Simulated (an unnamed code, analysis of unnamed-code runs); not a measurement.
# Hyperfine coupling of the H centre (neutral interstitial F) in BaF2 (PBE)

How near does this set-up come to the measured hyperfine coupling? Subject: H centre (neutral interstitial F) in BaF2. Set-up: PBE, 24-site cell, PBE lattice, 420 eV, k: the single point 1/4 1/4 1/4 then 2x2x2 shifted 0.5 0.5 0.5, SCF cut short. The model is a cell of 24 host atoms with 1 F put in. The isotropic coupling follows from the spin density at the nucleus, the nuclear g-factor and the total spin.

**The experiment.** 19F on the interstitial side, contact part, printed as 265 G: 742.7 MHz, by EPR (spin resonance) (quoted in “Geometry and charge distribution of H centres in the fluorite structure”, 1981, S Parker, K S Song, C R A Catlow and A M Stoneham, quoting earlier work (1974)). 19F on the lattice side, contact part, printed as 246 G: 689.4 MHz, by EPR (spin resonance) (quoted in “Geometry and charge distribution of H centres in the fluorite structure”, 1981, S Parker, K S Song, C R A Catlow and A M Stoneham, quoting earlier work (1974)).

Main program and level: unnamed code; plane-wave PAW DFT, PBE; relaxation of all atoms of a defect supercell.

**1. Starting point**

The cell holds 25 atoms: 8 Ba and 17 F. Its edges and angles: a = 8.833 Å, b = 8.833 Å, c = 8.833 Å, α = 60.0°, β = 60.0°, γ = 60.0°. It derives from BaF2 (space group Fm-3m). Nearest the centre at fractional (0.338, 0.338, 0.338): F25 at 0.81 Å, F3 at 1.16 Å, Ba10 at 2.55 Å, Ba16 at 2.55 Å, Ba19 at 2.55 Å, F5 at 2.74 Å, F8 at 2.74 Å, F14 at 2.74 Å.

The host's primitive cell comes from a first run (plane-wave PAW DFT, PBE; relaxation of the host's cell and atoms): vectors of 4.417, 4.417 and 4.417 Å. That is 20.31 Å³ an atom, 2.2 % over the diffraction cell's volume. The supercell is built on it.

**2. Relaxation, charge 0**

Every later number rests on the structure around the defect, so the atoms are relaxed at the host's lattice first.

Contents of relax/input.yaml:

```yaml
relax:
  f_tol: 0.02
  max_steps: 80
  escape_saddle: false
crystal:
  lattice:
    - [0.0, 6.24599127, 6.24599127]
    - [6.24599127, 0.0, 6.24599127]
    - [6.24599127, 6.24599127, 0.0]
  atoms:
    - { symbol: Ba, position: [0.0, 0.0, 0.0] }
    - { symbol: F, position: [0.125, 0.125, 0.125] }
    - { symbol: F, position: [0.391178377, 0.391178377, 0.391178377] }
    - { symbol: Ba, position: [0.0, 0.0, 0.5] }
    - { symbol: F, position: [0.125, 0.125, 0.625] }
    - { symbol: F, position: [0.375, 0.375, 0.875] }
    - { symbol: Ba, position: [0.0, 0.5, 0.0] }
    - { symbol: F, position: [0.125, 0.625, 0.125] }
    - { symbol: F, position: [0.375, 0.875, 0.375] }
    - { symbol: Ba, position: [0.0, 0.5, 0.5] }
    - { symbol: F, position: [0.125, 0.625, 0.625] }
    - { symbol: F, position: [0.375, 0.875, 0.875] }
    - { symbol: Ba, position: [0.5, 0.0, 0.0] }
    - { symbol: F, position: [0.625, 0.125, 0.125] }
    - { symbol: F, position: [0.875, 0.375, 0.375] }
    - { symbol: Ba, position: [0.5, 0.0, 0.5] }
    - { symbol: F, position: [0.625, 0.125, 0.625] }
    - { symbol: F, position: [0.875, 0.375, 0.875] }
    - { symbol: Ba, position: [0.5, 0.5, 0.0] }
    - { symbol: F, position: [0.625, 0.625, 0.125] }
    - { symbol: F, position: [0.875, 0.875, 0.375] }
    - { symbol: Ba, position: [0.5, 0.5, 0.5] }
    - { symbol: F, position: [0.625, 0.625, 0.625] }
    - { symbol: F, position: [0.875, 0.875, 0.875] }
    - { symbol: F, position: [0.300504, 0.300504, 0.300504] }
basis:
  ecutwfc: 420
  xc_grid: 2
hamiltonian:
  xc: pbe
kpoints:
  mp_grid: { grid: [1, 1, 1], shift: [0.25, 0.25, 0.25] }
magnetization:
  spin_polarized: true
  initial_magnetization: 1
  spin_locking: { lock_magnetization: hard }
scf:
  occupations: { method: fermi_dirac, width: 0.01 }
  max_iter: 5
output:
  forces: true
checkpoint:
  write: "../relax.run"
  compress: false
  write_wavefunctions: true
  write_every: 100000
```

Launch:

```console
dft run input.yaml --threads 2 --pin off --max-ram 3768MiB --backend cpu --events-out ev --progress --plain --runs-dir out
```

Numbers of over 12 decimals in the logs are rounded to 6 here.

What it wrote:

```text
[... repeated set-up lines and file paths are left out, and long positions are rounded to six places ...]
Engine: dft, aarch64-unknown-linux-gnu
Pseudopotentials: kind: paw
Pseudopotential: Ba, paw, valence charge 10, recommended cutoff 420 eV (normal), Ba.paw
Pseudopotential: F, paw, valence charge 7, recommended cutoff 420 eV (normal), F.paw
Functional definition: PBE
  parameter kappa = 0.804
  parameter beta = 0.066725
  exchange = pbe_x(kappa = kappa, mu = beta*pi^2/3)
  correlation = pbe_c(beta = beta)
Crystal: 25 atoms, lattice volume = 487.342 Å³
Basis set: ecut = 420 eV, 9505 PW (Γ), exchange–correlation on 120×120×120 points (8 copies of the dense FFT grid, shifted against one another)
Bands: 125, of which v1, the nominal top of the filled ones, is band 100 counted from 1 (99 counted from 0)
Symmetry: 6 space group operations
Space group: R3m (ITA 160), of the structure as read, at distance tolerance 7.9e-5 Å
Magnetic group: BNS 160.65 (UNI 1295), of the structure as read, at distance tolerance 7.9e-5 Å
k-points: 1
Non-local potential: Ba, projectors of the file, l = 0: 3, l = 1: 2, l = 2: 2, l = 3: 2
Non-local potential: F, projectors of the file, l = 0: 2, l = 1: 2, l = 2: 1
PAW form: soft (Blöchl's): semilocal exchange-correlation on the pseudo side does not see the compensation charge
PAW one-centre angular grid: Ba, 194 points (default); XC on 64 Gauss nodes
PAW one-centre angular grid: F, 110 points (default); XC on 64 Gauss nodes
Initial density: superposition of atomic densities (chi_scale 0.1, normalization cell, long waves kept (reshape's long-wave potential 0.13 eV rms))
Starting moments: Σ|m| = 1 μB on 25 of 25 sites
Initial wavefunctions: pseudopotential atomic-orbital guess
Functional: x = pbe(κ = 0.804, μ = 0.219515), c = pbe(β = 0.066725)
SCF iter   1: F=—  HF=-61409.026600 eV  |F-HF|=—  |Δ(HF+E_count)|=         —  Δρ=7.65e-2 (↑6.85e-2 ↓7.65e-2)  dr2=9.59e1  dr2_m=8.63e-1  M=1.000 μB ∫|m|=1.079 μB  β_m=0.30  ethr=3.10e-3  ⟨swp⟩=11.0  Hψ=1548  notcnv=0  defer=2
preconditioner: auto → Resta (q_TF=auto, 2.350 Å⁻¹)  ε∞=4.8  [insulator: Δε(μ)=1.367 eV  Ē_g=10.665 eV  σ=0.010 eV  W_gap=1.00  n_scr=112 (ndim 8)  ℏωp=20.7 eV  f_vac=0.000  D(μ)=0.00/eV (n_scr^D=0)  ε∞_Penn≈4.8]
spin=Collinear: Resta preconditioning applied to the charge; magnetization (m = ρ↑ − ρ↓) channel mixes plain (no charge-response kernel on spin).
SCF iter   2: F=—  HF=-61388.974461 eV  |F-HF|=—  |Δ(HF+E_count)|=    2.01e1  Δρ=2.72e-2 (↑2.00e-2 ↓2.72e-2)  dr2=1.54e1  dr2_m=6.51e-1  M=1.000 μB ∫|m|=1.088 μB  β_m=0.36  ethr=3.10e-3  ⟨swp⟩=4.0  Hψ=598  notcnv=0  defer=42
SCF iter   3: F=—  HF=-61385.485056 eV  |F-HF|=—  |Δ(HF+E_count)|=    3.49e0  Δρ=1.45e-2 (↑1.18e-2 ↓1.45e-2)  dr2=5.27e0  dr2_m=2.30e-1  M=1.000 μB ∫|m|=1.081 μB  β_m=0.65  ethr=3.10e-3  ⟨swp⟩=1.0  Hψ=763  notcnv=0
SCF iter   4: F=—  HF=-61384.122206 eV  |F-HF|=—  |Δ(HF+E_count)|=    1.36e0  Δρ=2.15e-2 (↑6.76e-3 ↓2.15e-2)  dr2=2.69e0  dr2_m=3.17e-1  M=1.000 μB ∫|m|=1.083 μB  β_m=0.52  ethr=2.65e-3  ⟨swp⟩=1.0  Hψ=688  notcnv=0
SCF iter   5: F=—  HF=-61383.767930 eV  |F-HF|=—  |Δ(HF+E_count)|=   3.54e-1  Δρ=3.62e-3 (↑2.80e-3 ↓3.62e-3)  dr2=1.82e-1  dr2_m=7.89e-3  M=1.000 μB ∫|m|=1.082 μB  β_m=0.75  ethr=1.35e-3  ⟨swp⟩=1.0  Hψ=739  notcnv=0
Error: did not converge after 5 iterations: dr2 = 1.82e-1 (threshold 1.00e-5), under the density mixer `msr1`, which `scf.mixing.algorithm: auto` chose by the deck's other keys (type `scf.mixing.algorithm: msr1` to keep it); [...]
```

The job ended after 14 s (2 threads of Arm Neoverse N1, shared host; peak memory 0.88 GiB).

Reading the cycles: dr2 is the Hartree energy of the density residual (eV), the measure of convergence; HF is the Harris–Foulkes estimate of the energy, which meets the free energy F at convergence.

Residual by cycle:

cycle, log10 residual and a bar from the least value:
```
        1        2.0 ##############################
        2        1.2 #####################
        3        0.7 ################
        4        0.4 #############
        5       -0.7
```

The run stopped without converging, so none of its numbers is a property of the system.

After 5 cycles the residual stands at 0.18. The cap of 5 cycles in the input ended the loop.

The program's message: “Error: did not converge after 5 iterations: dr2 = 1.82e-1 (threshold 1.00e-5), under the density mixer `msr1`, which `scf.mixing.algorithm: auto` chose by the deck's other keys (type `scf.mixing.algor …”

**3. Outcome**

The hyperfine coupling was not obtained, because the step “relaxation, charge 0” did not converge; the cause lies in the set-up: too few SCF iterations.

[Logs are printed without paths, hosts, clocks, repeated set-up lines and the standing remarks that a program may print on its own settings, such as how far it seeks lower states.]

[Hosts, paths, dates, database ids (printed as entryN), source tags and the programs' standing remarks are cut or masked in the printed files.]

[For some hosts the program warned that the k-mesh of the response run may be too coarse for force constants and the static dielectric constant; such warnings are not shown here.]
